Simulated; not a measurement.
## Sn2SeS (model structure): second-harmonic generation and kin

Aim: the second-order susceptibility of Sn2SeS (model structure), which has no centre of inversion. The structure is a model built here, which may or may not match a known phase.

Calculated with an electronic-structure code; DFT, PBE, plane-wave PAW, default files, scalar-relativistic, independent-particle optical response without local fields.

Report form: the programs' logs are mostly left out.

## Step 1: Set-up

The cell holds 4 atoms: 2 Sn, 1 Se and 1 S. Its edges and angles: a = 4.454 Å, b = 4.097 Å, c = 29.813 Å, α = 90.0°, β = 90.0°, γ = 90.0°. The S of the upper face replaced by Se in a single layer of SnS. Vacuum lies along c. The height across the vacuum is the one that the program set for its solve, not the one typed.

## Step 2: Relaxation

The structure was built or cut out here, so it is relaxed before any spectrum is computed.

This step: DFT, PBE, plane-wave PAW, default files, scalar-relativistic, relaxation.

Contents of input.yaml:

```yaml
crystal:
  lattice:
    - [4.45389549, 0.0, 0.0]
    - [0.0, 4.09729611, 0.0]
    - [0.0, 0.0, 18.92544]
  atoms:
    - { symbol: Sn, position: [0.0, 0.0, 0.57942667] }
    - { symbol: Sn, position: [0.5, 0.5, 0.42057333] }
    - { symbol: Se, position: [0.5991, 0.5, 0.56130328] }
    - { symbol: S, position: [0.0991, 0.0, 0.43869672] }
  periodic: [true, true, false]
kpoints:
  mp_grid: { grid: [6, 7, 1] }
scf:
  occupations: { method: fermi_dirac, width: 0.05 }
hamiltonian:
  xc: pbe
  pseudopotentials: { kind: paw }
output:
  forces: true
  stress: true
relax:
  f_tol: 0.02
  max_steps: 50
  cell: {}
```

Command:

```bash
dft run input.yaml --threads 4 --pin off --max-ram 8192MiB --backend cpu --events-out ev --progress --plain --runs-dir out
```

Run time: 38 s. Hardware: 4 threads of Intel Xeon Platinum 8488C (Sapphire Rapids), shared host; peak memory 0.96 GiB; 2.4 min of CPU time.

With the open boundary the program solves in a cell lengthened to 29.8 Å along the normal; volumes below are of that cell.

The steps of the relaxation:

| step | energy less that of the first step (eV) | largest force component (eV/Å) | volume (Å³) |
| --- | --- | --- | --- |
| 1 | 0.0000 | 0.5084 | 544.05 |
| 2 | -0.0481 | 0.3326 | 548.59 |
| 3 | -0.0653 | 0.1392 | 550.95 |
| 4 | -0.0723 | 0.0417 | 551.16 |
| 5 | -0.0734 | 0.0205 | 550.83 |
| 6 | -0.0743 | 0.0175 | 551.07 |
| 7 | -0.0746 | 0.0134 | 550.96 |
| 8 | -0.0749 | 0.0093 | 550.23 |
| 9* | -0.0751 | 0.0092 | 550.23 |

Relaxation steps marked * repeat the geometry before them on a plane-wave basis chosen anew for their cell, so energy and pressure can jump there.

The run keeps the 2 symmetry operations that it works with, so distortions that break them were not tested.

| cell as run | before | after | change |
| --- | --- | --- | --- |
| a (Å) | 4.454 | 4.413 | -0.9 % |
| b (Å) | 4.097 | 4.182 | +2.1 % |

The atoms that moved most (Å, along periodic axes as changes of fractional coordinates times the final cell, across vacuum about the mean position):

| atom | dx | dy | dz | length |
| --- | --- | --- | --- | --- |
| Sn1 | 0.132 | 0.000 | -0.133 | 0.188 |
| Se3 | -0.066 | 0.000 | 0.107 | 0.126 |
| Sn2 | -0.031 | 0.000 | 0.075 | 0.081 |
| S4 | -0.035 | 0.000 | -0.049 | 0.060 |

The relaxed structure:

```xyz
4
Lattice="4.4133 0.0000 0.0000 0.0000 4.1819 0.0000 0.0000 0.0000 29.8127" Properties=species:S:1:pos:R:3
Sn    0.1320    0.0000   10.8325
Sn    2.1761    2.0909    8.0348
Se    2.5778    2.0909   10.7296
S     0.4021    0.0000    8.2540
```

The relaxation ends with a largest force component of 0.0092 eV/Å.

## Step 3: Ground state and bands

The self-consistent density comes first; it also tells whether there is a gap, which decides the occupations and the need for a Drude term.

This step: DFT, PBE, plane-wave PAW, default files, scalar-relativistic, ground state.

Contents of input.yaml:

```yaml
crystal:
  lattice:
    - [4.4133488213, 0.0, 0.0]
    - [0.0, 4.1818810384, 0.0]
    - [0.0, 0.0, 29.8127387099]
  atoms:
    - { symbol: Sn, position: [0.0299105333, 0.0, 0.3633517484] }
    - { symbol: Sn, position: [0.4930804, 0.5, 0.2695098318] }
    - { symbol: Se, position: [0.5841014977, 0.5, 0.3598982699] }
    - { symbol: S, position: [0.0911075691, 0.0, 0.276861179] }
  periodic: [true, true, false]
kpoints:
  mp_grid: { grid: [6, 7, 1] }
  band_path:
    path:
      - [0.0, 0.0, 0.0]
      - [-0.5, 0.0, 0.0]
      - [-0.5, -0.5, 0.0]
      - [0.0, -0.5, 0.0]
      - [0.0, 0.0, 0.0]
      - [-0.5, -0.5, 0.0]
    npoints: 12
scf:
  occupations: { method: fermi_dirac, width: 0.05 }
  n_extra_bands: 8
hamiltonian:
  xc: pbe
  pseudopotentials: { kind: paw }
output:
  forces: true
  stress: true
  populations: true
  write_bands: true
  write_density: true
  write_potential: true
  elf: true
  volumetric_format: npy
```

Run time: 14 s. Hardware: 4 threads; peak memory 1.3 GiB.

Numbers from this step:

```
free energy                  : -18421.1525 eV
Fermi energy                 : -3.963 eV
gap by band count            : 1.301 eV
electrons                    : 50
symmetry operations          : 2
gap on the path              : 1.171 eV
least direct gap on the path : 1.259 eV
```

There is a gap, 1.17 eV on the path. The cell is left with forces up to 0.01 eV/Å after its relaxation.

## Step 4: Spectrum

The spectrum is a sum over vertical transitions between filled and empty bands at the fixed density, so many empty bands are needed.

This step: DFT, PBE, plane-wave PAW, default files, scalar-relativistic, independent-particle optical response without local fields.

input.yaml, the sections that differ from step 3:

```yaml
kpoints:
  mp_grid: { grid: [6, 7, 1] }
scf:
  occupations: { method: fixed }
output:
  optics:
    e_range: [0, 10]
    de: 0.05
    sigma: 0.1
    nscf_kmesh: { grid: [12, 12, 1] }
    bands: { spectra_wanted_up_to: 10 }
# crystal, hamiltonian: as in step 3
```

The job ended after 1.7 min (4 threads; peak memory 2.6 GiB; 6.8 min of CPU time).

This step gave:

```
static polarisability along x                         : 7.882 Å
onset (0.5 % absorbance, or the direct gap if higher) : 1.259 eV
strongest absorbance peak                             : 2.206 eV
peak absorbance                                       : 24.60 %
least direct gap on the mesh                          : 1.259 eV
bands summed                                          : 76
spectra valid up to                                   : 14.72 eV
program's estimate of the k-sum error in Im epsilon   : 0.08 %
electrons in the f-sum                                : 20.94
```

The absorbance of the free sheet has structure finer than the step of the table below, so its rows give means over 0.25 eV, whole bins alone (the curve runs from 0 to 10 eV). Peaks (eV: height): E ∥ x 2.200: 24.6, 2.900: 19.2, 3.550: 16.7, 8.000: 9.81; E ∥ y 2.200: 22.3, 2.900: 19.4, 3.550: 16.7, 7.900: 10.4.

Absorbance of the free sheet against photon energy; means over each step:

| photon energy (eV) | E ∥ x (%) | E ∥ y (%) |
| --- | --- | --- |
| 0.75 | 0 | 0 |
| 1.00 | 0.0300 | 9.3e-4 |
| 1.25 | 2.18 | 0.423 |
| 1.50 | 3.66 | 4.87 |
| 1.75 | 3.40 | 6.23 |
| 2.00 | 11.3 | 9.92 |
| 2.25 | 22.0 | 20.4 |
| 2.50 | 16.9 | 17.6 |
| 2.75 | 14.4 | 16.5 |
| 3.00 | 17.3 | 16.7 |
| 3.25 | 12.5 | 12.0 |
| 3.50 | 15.1 | 15.4 |
| 3.75 | 12.7 | 14.1 |
| 4.00 | 10.7 | 11.6 |
| 4.25 | 10.7 | 11.0 |
| 4.50 | 9.42 | 9.35 |
| 4.75 | 8.20 | 8.79 |
| 5.00 | 8.18 | 9.11 |
| 5.25 | 7.58 | 8.15 |
| 5.50 | 6.64 | 7.48 |
| 5.75 | 6.63 | 7.73 |
| 6.00 | 6.76 | 8.62 |
| 6.25 | 7.55 | 7.85 |
| 6.50 | 7.43 | 8.64 |
| 6.75 | 7.71 | 8.26 |
| 7.00 | 6.95 | 6.43 |
| 7.25 | 6.65 | 5.78 |
| 7.50 | 6.95 | 6.22 |
| 7.75 | 6.00 | 6.94 |
| 8.00 | 9.18 | 9.04 |
| 8.25 | 7.73 | 7.26 |
| 8.50 | 7.41 | 7.35 |
| 8.75 | 7.75 | 7.67 |
| 9.00 | 7.03 | 6.09 |
| 9.25 | 6.14 | 5.50 |
| 9.50 | 5.84 | 4.88 |
| 9.75 | 5.00 | 4.30 |

## Step 5: Second-order susceptibility

Perturbation theory gives the static χ(2) as a third derivative of the energy, with local fields and without empty bands; it vanishes with a centre of inversion.

This step: DFT, PBE, plane-wave PAW, default files, scalar-relativistic, static second-order response by perturbation theory.

input.yaml, as its differences from that of step 4:

```diff
@@ -18,8 +18,3 @@
   pseudopotentials: { kind: paw }
-output:
-  optics:
-    e_range: [0, 10]
-    de: 0.05
-    sigma: 0.1
-    nscf_kmesh: { grid: [12, 12, 1] }
-    bands: { spectra_wanted_up_to: 10 }
+dielectric:
+  raman: true
```

Elapsed: 14 min, on 4 threads; peak memory 4.1 GiB; 49 min of CPU time.

This step gave:

```
largest chi(2) component at low energy : 338.5 nm pm/V
```

Static second-order susceptibility, cell value times cell height. Chi2, by row:

| component | χ(2) (nm·pm/V) |
| --- | --- |
| xxx | 185.4 |
| xxz | 5.55 |
| xyy | 338.5 |
| yyz | 6.38 |

## Step 6: What came out

| Quantity | Value |
| --- | --- |
| gap on the path | 1.17 eV |
| least direct gap on the path | 1.26 eV |
| static polarisability along x | 7.88 Å |
| onset (0.5 % absorbance, or the direct gap if higher) | 1.26 eV |
| strongest absorbance peak | 2.21 eV |
| peak absorbance | 24.6 % |
| largest chi(2) component at low energy (second-order susceptibility) | 339 nm pm/V |

In words: The largest component at low energy is 339 nm pm/V. In the base spectrum excitons and phonon-assisted transitions are missing, and so are local fields; PBE gaps are as a rule too small, which pulls the onset down and the polarisability up. In the base run ε includes the program's bounded estimate of what the bands above those summed add. Spin-orbit coupling is left out although heavy atoms are present. In the base run the cell is 29.8 Å high, and the in-plane polarisability is (ε − 1) times that height over 4π; a run in another cell uses its own height.

[Logs are printed without paths, hosts, clocks, repeated set-up lines and the standing remarks that a program may print on its own settings, such as how far it seeks lower states.]

[Hosts, paths, dates, database ids (printed as entryN), source tags and the programs' standing remarks are cut or masked in the printed files.]
